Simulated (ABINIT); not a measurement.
**KMgF3 (Pm-3m): G0W0 in ABINIT against the plane-wave cutoff**

How does the gap of KMgF3 (Pm-3m) converge in the plane-wave cutoff?

Method: PBE and many-body steps on it, plane waves, in ABINIT 10.8.3.

Report form: the programs' logs are mostly left out.

### Step 1. Starting point

The structure is cubic, space group Pm-3m (No. 221). The conventional cell has a = 3.986 Å, b = 3.986 Å, c = 3.986 Å, α = 90.00°, β = 90.00°, γ = 90.00°. Nearest to K lie 12 F at 2.82 Å. Mg has 6 F at 1.99 Å nearest. Nearest to F lie 2 Mg at 1.99 Å and 4 K at 2.82 Å. Farther neighbours and most contacts between anions are not listed.

The cell and positions come from the Crystallography Open Database and are kept as given unless a step says otherwise.

### Step 2. Empty states on the mesh, 2×2×2 mesh, 130 bands

This step: ABINIT 10.8.3; DFT, PBE, plane waves, norm-conserving pseudopotentials.

The sums over transitions need many empty states on a uniform mesh; this step solves for them.

The input, run.abi:

```
acell 3*1.0 Angstrom
rprim 
  3.985900000000 0.000000000000 0.000000000000
  0.000000000000 3.985900000000 0.000000000000
  0.000000000000 0.000000000000 3.985900000000
ntypat 3
znucl 19 12 9
natom 5
typat 1 2 3 3 3
xred 
  0.500000000000 0.500000000000 0.500000000000
  0.000000000000 0.000000000000 0.000000000000
  0.500000000000 0.000000000000 0.000000000000
  0.000000000000 0.500000000000 0.000000000000
  0.000000000000 0.000000000000 0.500000000000
pp_dirpath "pseudos"
pseudos "K.upf, Mg.upf, F.upf"
ecut 38
ngkpt 2 2 2
nshiftk 1
shiftk 0 0 0
kptopt 1
chksymbreak 0
irdden 1
istwfk *1
nband 130
prtvol 0
optdriver 6
gwr_task "HDIAGO"
paral_kgb 0
occopt 1
indata_prefix "in"
outdata_prefix "out"
tmpdata_prefix "tmp"
```

The run is started by

```bash
$ OMP_NUM_THREADS=1 mpirun -n 4 abinit run.abi > log
```

Run time: 78 s. Hardware: 4 MPI ranks of Arm Neoverse V1, shared host; peak memory 5.1 GiB.

Numbers from this step:

```yaml
gap: 7.353 eV
k_of_the_valence_top: 0.5, 0.5, 0.5
k_of_the_conduction_bottom: 0, 0, 0
least_direct_gap: 7.679 eV
k_points_computed: 4
lowest_point_of_the_top_converged_band_above_the_valence_top: 75.4994 eV
```

On this mesh the gap is 7.353 eV.

The density comes from a self-consistent run that is not shown.

### Step 3. Empty states on the mesh, 2×2×2 mesh, 50 bands

Changes to run.abi since step 2:

```diff
@@ -17,3 +17,3 @@
 pseudos "K.upf, Mg.upf, F.upf"
-ecut 38
+ecut 23
 ngkpt 2 2 2
@@ -23,10 +23,10 @@
 chksymbreak 0
+iscf -2
 irdden 1
 istwfk *1
-nband 130
+nband 50
+nbdbuf 4
+tolwfr 1e-09
+nstep 60
 prtvol 0
-optdriver 6
-gwr_task "HDIAGO"
-paral_kgb 0
-occopt 1
 indata_prefix "in"
```

The job ended after 5.5 s (4 MPI ranks; peak memory 0.24 GiB; 21 s of CPU time).

Numbers from this step:

| Item | Value |
| --- | --- |
| gap | 7.237 eV |
| k of the valence top | 0.5, 0.5, 0 |
| k of the conduction bottom | 0, 0, 0 |
| least direct gap | 7.522 eV |
| k points computed | 4 |
| lowest point of the top converged band, above the valence top | 29.75 eV |

On this mesh the gap is 7.237 eV.

### Step 4. Empty states on the mesh, 2×2×2 mesh, 50 bands

Changes to run.abi since step 3:

```diff
@@ -17,3 +17,3 @@
 pseudos "K.upf, Mg.upf, F.upf"
-ecut 23
+ecut 30
 ngkpt 2 2 2
```

Run time: 7.3 s. Hardware: 4 MPI ranks; peak memory 0.25 GiB.

This step gave:

```yaml
gap: 7.351 eV
k_of_the_valence_top: 0.5, 0.5, 0.5
k_of_the_conduction_bottom: 0, 0, 0
least_direct_gap: 7.683 eV
k_points_computed: 4
lowest_point_of_the_top_converged_band_above_the_valence_top: 29.70 eV
```

On this mesh the gap is 7.351 eV.

### Step 5. Empty states on the mesh, 2×2×2 mesh, 50 bands

Changes to run.abi since step 4:

```diff
@@ -17,3 +17,3 @@
 pseudos "K.upf, Mg.upf, F.upf"
-ecut 30
+ecut 48
 ngkpt 2 2 2
```

Elapsed: 11 s, on 4 MPI ranks; peak memory 0.3 GiB; 45 s of CPU time.

This step gave:

```
gap                                                           : 7.354 eV
k of the valence top                                          : 0.5, 0.5, 0.5
k of the conduction bottom                                    : 0, 0, 0
least direct gap                                              : 7.679 eV
k points computed                                             : 4
lowest point of the top converged band, above the valence top : 29.68 eV
```

On this mesh the gap is 7.354 eV.

### Step 6. Screening, 2×2×2 mesh, 46 bands, screening to 106.1 eV

The RPA dielectric matrix is built and inverted for each q.

This step: RPA screening on PBE, plane waves, norm-conserving pseudopotentials.

Changes to run.abi since step 5:

```diff
@@ -17,3 +17,3 @@
 pseudos "K.upf, Mg.upf, F.upf"
-ecut 48
+ecut 23
 ngkpt 2 2 2
@@ -23,10 +23,11 @@
 chksymbreak 0
-iscf -2
-irdden 1
 istwfk *1
-nband 50
-nbdbuf 4
-tolwfr 1e-09
-nstep 60
-prtvol 0
+occopt 1
+irdwfk 1
+optdriver 3
+nband 46
+ecuteps 3.9
+inclvkb 2
+awtr 1
+symchi 1
 indata_prefix "in"
```

The job ended after 4.2 s (4 MPI ranks; peak memory 0.38 GiB).

This step gave:

```yaml
eps_infinity_with_local_fields_on_this_mesh_along_the_program_s_q_direction: 1.999
the_same_without_local_fields: 2.122
plasma_frequency: 29.51 eV
plane_waves_in_the_screening_matrix: 171
```

Local fields lower ε∞ by 6 %. On a Γ-centred mesh this coarse the value itself is usually too large, while a short band sum pulls it down.

### Step 7. 23 Ha

This step: G0W0 on PBE, plane waves, norm-conserving pseudopotentials.

Changes to run.abi since step 6:

```diff
@@ -26,8 +26,17 @@
 irdwfk 1
-optdriver 3
+optdriver 4
 nband 46
+gwcalctyp 0
+ecutsigx 23
+symsigma 1
+nkptgw 2
+kptgw 
+  0.5000000000 0.5000000000 0.0000000000
+  0.0000000000 0.0000000000 0.0000000000
+bdgw 
+  18 22
+  18 23
 ecuteps 3.9
-inclvkb 2
-awtr 1
-symchi 1
+irdscr 1
+ppmodel 1
 indata_prefix "in"
```

It took 4 s on 4 MPI ranks; peak memory 0.43 GiB; 15 s of CPU time.

Numbers from this step:

- G0W0 gap on the points computed: 11.22 eV
- starting gap on the mesh: 7.237 eV
- k of the valence top: 0.5, 0.5, 0
- k of the conduction bottom: 0, 0, 0
- Z at the valence top: 0.828
- Z at the conduction bottom: 0.901
- least direct G0W0 gap on the computed points: 11.54 eV

### Step 8. Screening, 2×2×2 mesh, 46 bands, screening to 106.1 eV

This step: RPA screening on PBE, plane waves, norm-conserving pseudopotentials.

Changes to run.abi since step 7:

```diff
@@ -17,3 +17,3 @@
 pseudos "K.upf, Mg.upf, F.upf"
-ecut 23
+ecut 30
 ngkpt 2 2 2
@@ -26,17 +26,8 @@
 irdwfk 1
-optdriver 4
+optdriver 3
 nband 46
-gwcalctyp 0
-ecutsigx 23
-symsigma 1
-nkptgw 2
-kptgw 
-  0.5000000000 0.5000000000 0.0000000000
-  0.0000000000 0.0000000000 0.0000000000
-bdgw 
-  18 22
-  18 23
 ecuteps 3.9
-irdscr 1
-ppmodel 1
+inclvkb 2
+awtr 1
+symchi 1
 indata_prefix "in"
```

Wall time 4.6 s (4 MPI ranks); peak memory 0.41 GiB; 18 s of CPU time.

This step gave:

* ε∞ with local fields, on this mesh, along the program's q direction: 1.977
* the same without local fields: 2.099
* plasma frequency: 29.51 eV
* plane waves in the screening matrix: 171

### Step 9. 30 Ha

The self-energy is evaluated for the states that the input lists, and the levels follow from it, in one-shot runs by the linearised quasiparticle equation.

This step: G0W0 on PBE, plane waves, norm-conserving pseudopotentials.

Changes to run.abi since step 8:

```diff
@@ -26,8 +26,17 @@
 irdwfk 1
-optdriver 3
+optdriver 4
 nband 46
+gwcalctyp 0
+ecutsigx 30
+symsigma 1
+nkptgw 2
+kptgw 
+  0.5000000000 0.5000000000 0.5000000000
+  0.0000000000 0.0000000000 0.0000000000
+bdgw 
+  18 23
+  18 23
 ecuteps 3.9
-inclvkb 2
-awtr 1
-symchi 1
+irdscr 1
+ppmodel 1
 indata_prefix "in"
```

The job ended after 4.1 s (4 MPI ranks; peak memory 0.55 GiB; 16 s of CPU time).

This step gave:

- G0W0 gap on the points computed: 11.35 eV
- starting gap on the mesh: 7.351 eV
- k of the valence top: 0.5, 0.5, 0.5
- k of the conduction bottom: 0, 0, 0
- Z at the valence top: 0.827
- Z at the conduction bottom: 0.901
- least direct G0W0 gap on the computed points: 11.72 eV

The gap on the mesh goes from 7.35 eV to 11.35 eV, a correction of +4.00 eV.

### Step 10. Screening, 2×2×2 mesh, 46 bands, screening to 106.1 eV

This step: RPA screening on PBE, plane waves, norm-conserving pseudopotentials.

Changes to run.abi since step 9:

```diff
@@ -17,3 +17,3 @@
 pseudos "K.upf, Mg.upf, F.upf"
-ecut 30
+ecut 38
 ngkpt 2 2 2
@@ -26,17 +26,8 @@
 irdwfk 1
-optdriver 4
+optdriver 3
 nband 46
-gwcalctyp 0
-ecutsigx 30
-symsigma 1
-nkptgw 2
-kptgw 
-  0.5000000000 0.5000000000 0.5000000000
-  0.0000000000 0.0000000000 0.0000000000
-bdgw 
-  18 23
-  18 23
 ecuteps 3.9
-irdscr 1
-ppmodel 1
+inclvkb 2
+awtr 1
+symchi 1
 indata_prefix "in"
```

Elapsed: 5.5 s, on 4 MPI ranks; peak memory 0.47 GiB; 21 s of CPU time.

This step gave:

```yaml
eps_infinity_with_local_fields_on_this_mesh_along_the_program_s_q_direction: 1.978
the_same_without_local_fields: 2.100
plasma_frequency: 29.51 eV
plane_waves_in_the_screening_matrix: 171
```

### Step 11. 38 Ha

This step: G0W0 on PBE, plane waves, norm-conserving pseudopotentials.

Changes to run.abi since step 10:

```diff
@@ -26,8 +26,17 @@
 irdwfk 1
-optdriver 3
+optdriver 4
 nband 46
+gwcalctyp 0
+ecutsigx 38
+symsigma 1
+nkptgw 2
+kptgw 
+  0.5000000000 0.5000000000 0.5000000000
+  0.0000000000 0.0000000000 0.0000000000
+bdgw 
+  18 23
+  18 23
 ecuteps 3.9
-inclvkb 2
-awtr 1
-symchi 1
+irdscr 1
+ppmodel 1
 indata_prefix "in"
```

Wall time 4.5 s (4 MPI ranks); peak memory 0.62 GiB; 18 s of CPU time.

Numbers from this step:

```yaml
g0w0_gap_on_the_points_computed: 11.37 eV
starting_gap_on_the_mesh: 7.353 eV
k_of_the_valence_top: 0.5, 0.5, 0.5
k_of_the_conduction_bottom: 0, 0, 0
least_direct_g0w0_gap_on_the_computed_points: 11.73 eV
```

Against the run before, the gap moves by +0.016 eV.

### Step 12. Screening, 2×2×2 mesh, 46 bands, screening to 106.1 eV

This step: RPA screening on PBE, plane waves, norm-conserving pseudopotentials.

Changes to run.abi since step 11:

```diff
@@ -17,3 +17,3 @@
 pseudos "K.upf, Mg.upf, F.upf"
-ecut 38
+ecut 48
 ngkpt 2 2 2
@@ -26,17 +26,8 @@
 irdwfk 1
-optdriver 4
+optdriver 3
 nband 46
-gwcalctyp 0
-ecutsigx 38
-symsigma 1
-nkptgw 2
-kptgw 
-  0.5000000000 0.5000000000 0.5000000000
-  0.0000000000 0.0000000000 0.0000000000
-bdgw 
-  18 23
-  18 23
 ecuteps 3.9
-irdscr 1
-ppmodel 1
+inclvkb 2
+awtr 1
+symchi 1
 indata_prefix "in"
```

The job ended after 6.5 s (4 MPI ranks; peak memory 0.78 GiB).

Numbers from this step:

```
ε∞ with local fields, on this mesh, along the program's q direction : 1.978
the same without local fields                                       : 2.100
plasma frequency                                                    : 29.51 eV
plane waves in the screening matrix                                 : 171
```

### Step 13. 48 Ha

This step: G0W0 on PBE, plane waves, norm-conserving pseudopotentials.

Changes to run.abi since step 12:

```diff
@@ -26,8 +26,17 @@
 irdwfk 1
-optdriver 3
+optdriver 4
 nband 46
+gwcalctyp 0
+ecutsigx 48
+symsigma 1
+nkptgw 2
+kptgw 
+  0.5000000000 0.5000000000 0.5000000000
+  0.0000000000 0.0000000000 0.0000000000
+bdgw 
+  18 23
+  18 23
 ecuteps 3.9
-inclvkb 2
-awtr 1
-symchi 1
+irdscr 1
+ppmodel 1
 indata_prefix "in"
```

Wall time 5 s (4 MPI ranks); peak memory 0.6 GiB; 19 s of CPU time.

This step gave:

```
G0W0 gap on the points computed              : 11.37 eV
starting gap on the mesh                     : 7.354 eV
k of the valence top                         : 0.5, 0.5, 0.5
k of the conduction bottom                   : 0, 0, 0
least direct G0W0 gap on the computed points : 11.73 eV
```

Against the run before, the gap moves by +0.004 eV.

### Step 14. The runs together

Times are wall times on 4 MPI ranks of Arm Neoverse V1, shared host, good to a factor of about two. A run's time includes the screening step that it read.

```csv
run,mesh,bands,screening cutoff (eV),DFT gap (eV),gap on the mesh (eV),direct (eV),ε∞ used,time
23 Ha,2×2×2,46,106.1,7.237,11.217,11.542,2.00,8.2 s
30 Ha,2×2×2,46,106.1,7.351,11.351,11.716,1.98,8.6 s
38 Ha,2×2×2,46,106.1,7.353,11.367,11.726,1.98,10 s
48 Ha,2×2×2,46,106.1,7.354,11.371,11.731,1.98,12 s
```

### Step 15. What came out

| Quantity | Value |
| --- | --- |
| 23 Ha | 11.217 eV |
| 30 Ha | 11.351 eV |
| 38 Ha | 11.367 eV |
| 48 Ha | 11.371 eV |
| known limits | not at the basis limit; coarse k mesh |

In words: The setting moved: plane-wave cutoff. From 23 Ha to 48 Ha the gap moves by +0.15 eV. It holds to 0.03 eV from 30 Ha on. Bands and screening cutoff are coupled, so a series along one setting does not show full convergence. Bands and cutoff are finite, so the gap is not at the basis limit. The miss can reach some tenths of an eV and take either sign; the mesh is an error of its own. In the G0W0 runs levels were corrected at 2 k points alone, so a gap called «on the mesh» is the least over those, and an edge elsewhere would be missed. The 2×2×2 mesh is coarse for this cell, which bears on the long-range parts of exchange and screening. This is the ideal cubic cell; many perovskites, halides above all, are cubic only on average, and local tilts or off-centring can widen the gap.

[Paths, hosts, dates, memory and timing lines, banners, echoed tables and standing remarks are left out of the program output.]

[Logs are printed without paths, hosts, clocks, repeated set-up lines and the standing remarks that a program may print on its own settings, such as how far it seeks lower states.]

[Runs of the session that timed out or met a known fault of the program may be left out.]

[Hosts, paths, dates, database ids (printed as entryN), source tags and the programs' standing remarks are cut or masked in the printed files.]

[G0W0 gaps are taken among the corrected bands and points alone; a level outside them can change the order at an edge.]

[Where the unnamed code stands beside ABINIT at settings called matched, ABINIT's density can come from a denser mesh and the files from another edition; pairs whose starting gaps differed by over 0.03 eV were left out, so agreement reads better than it is.]
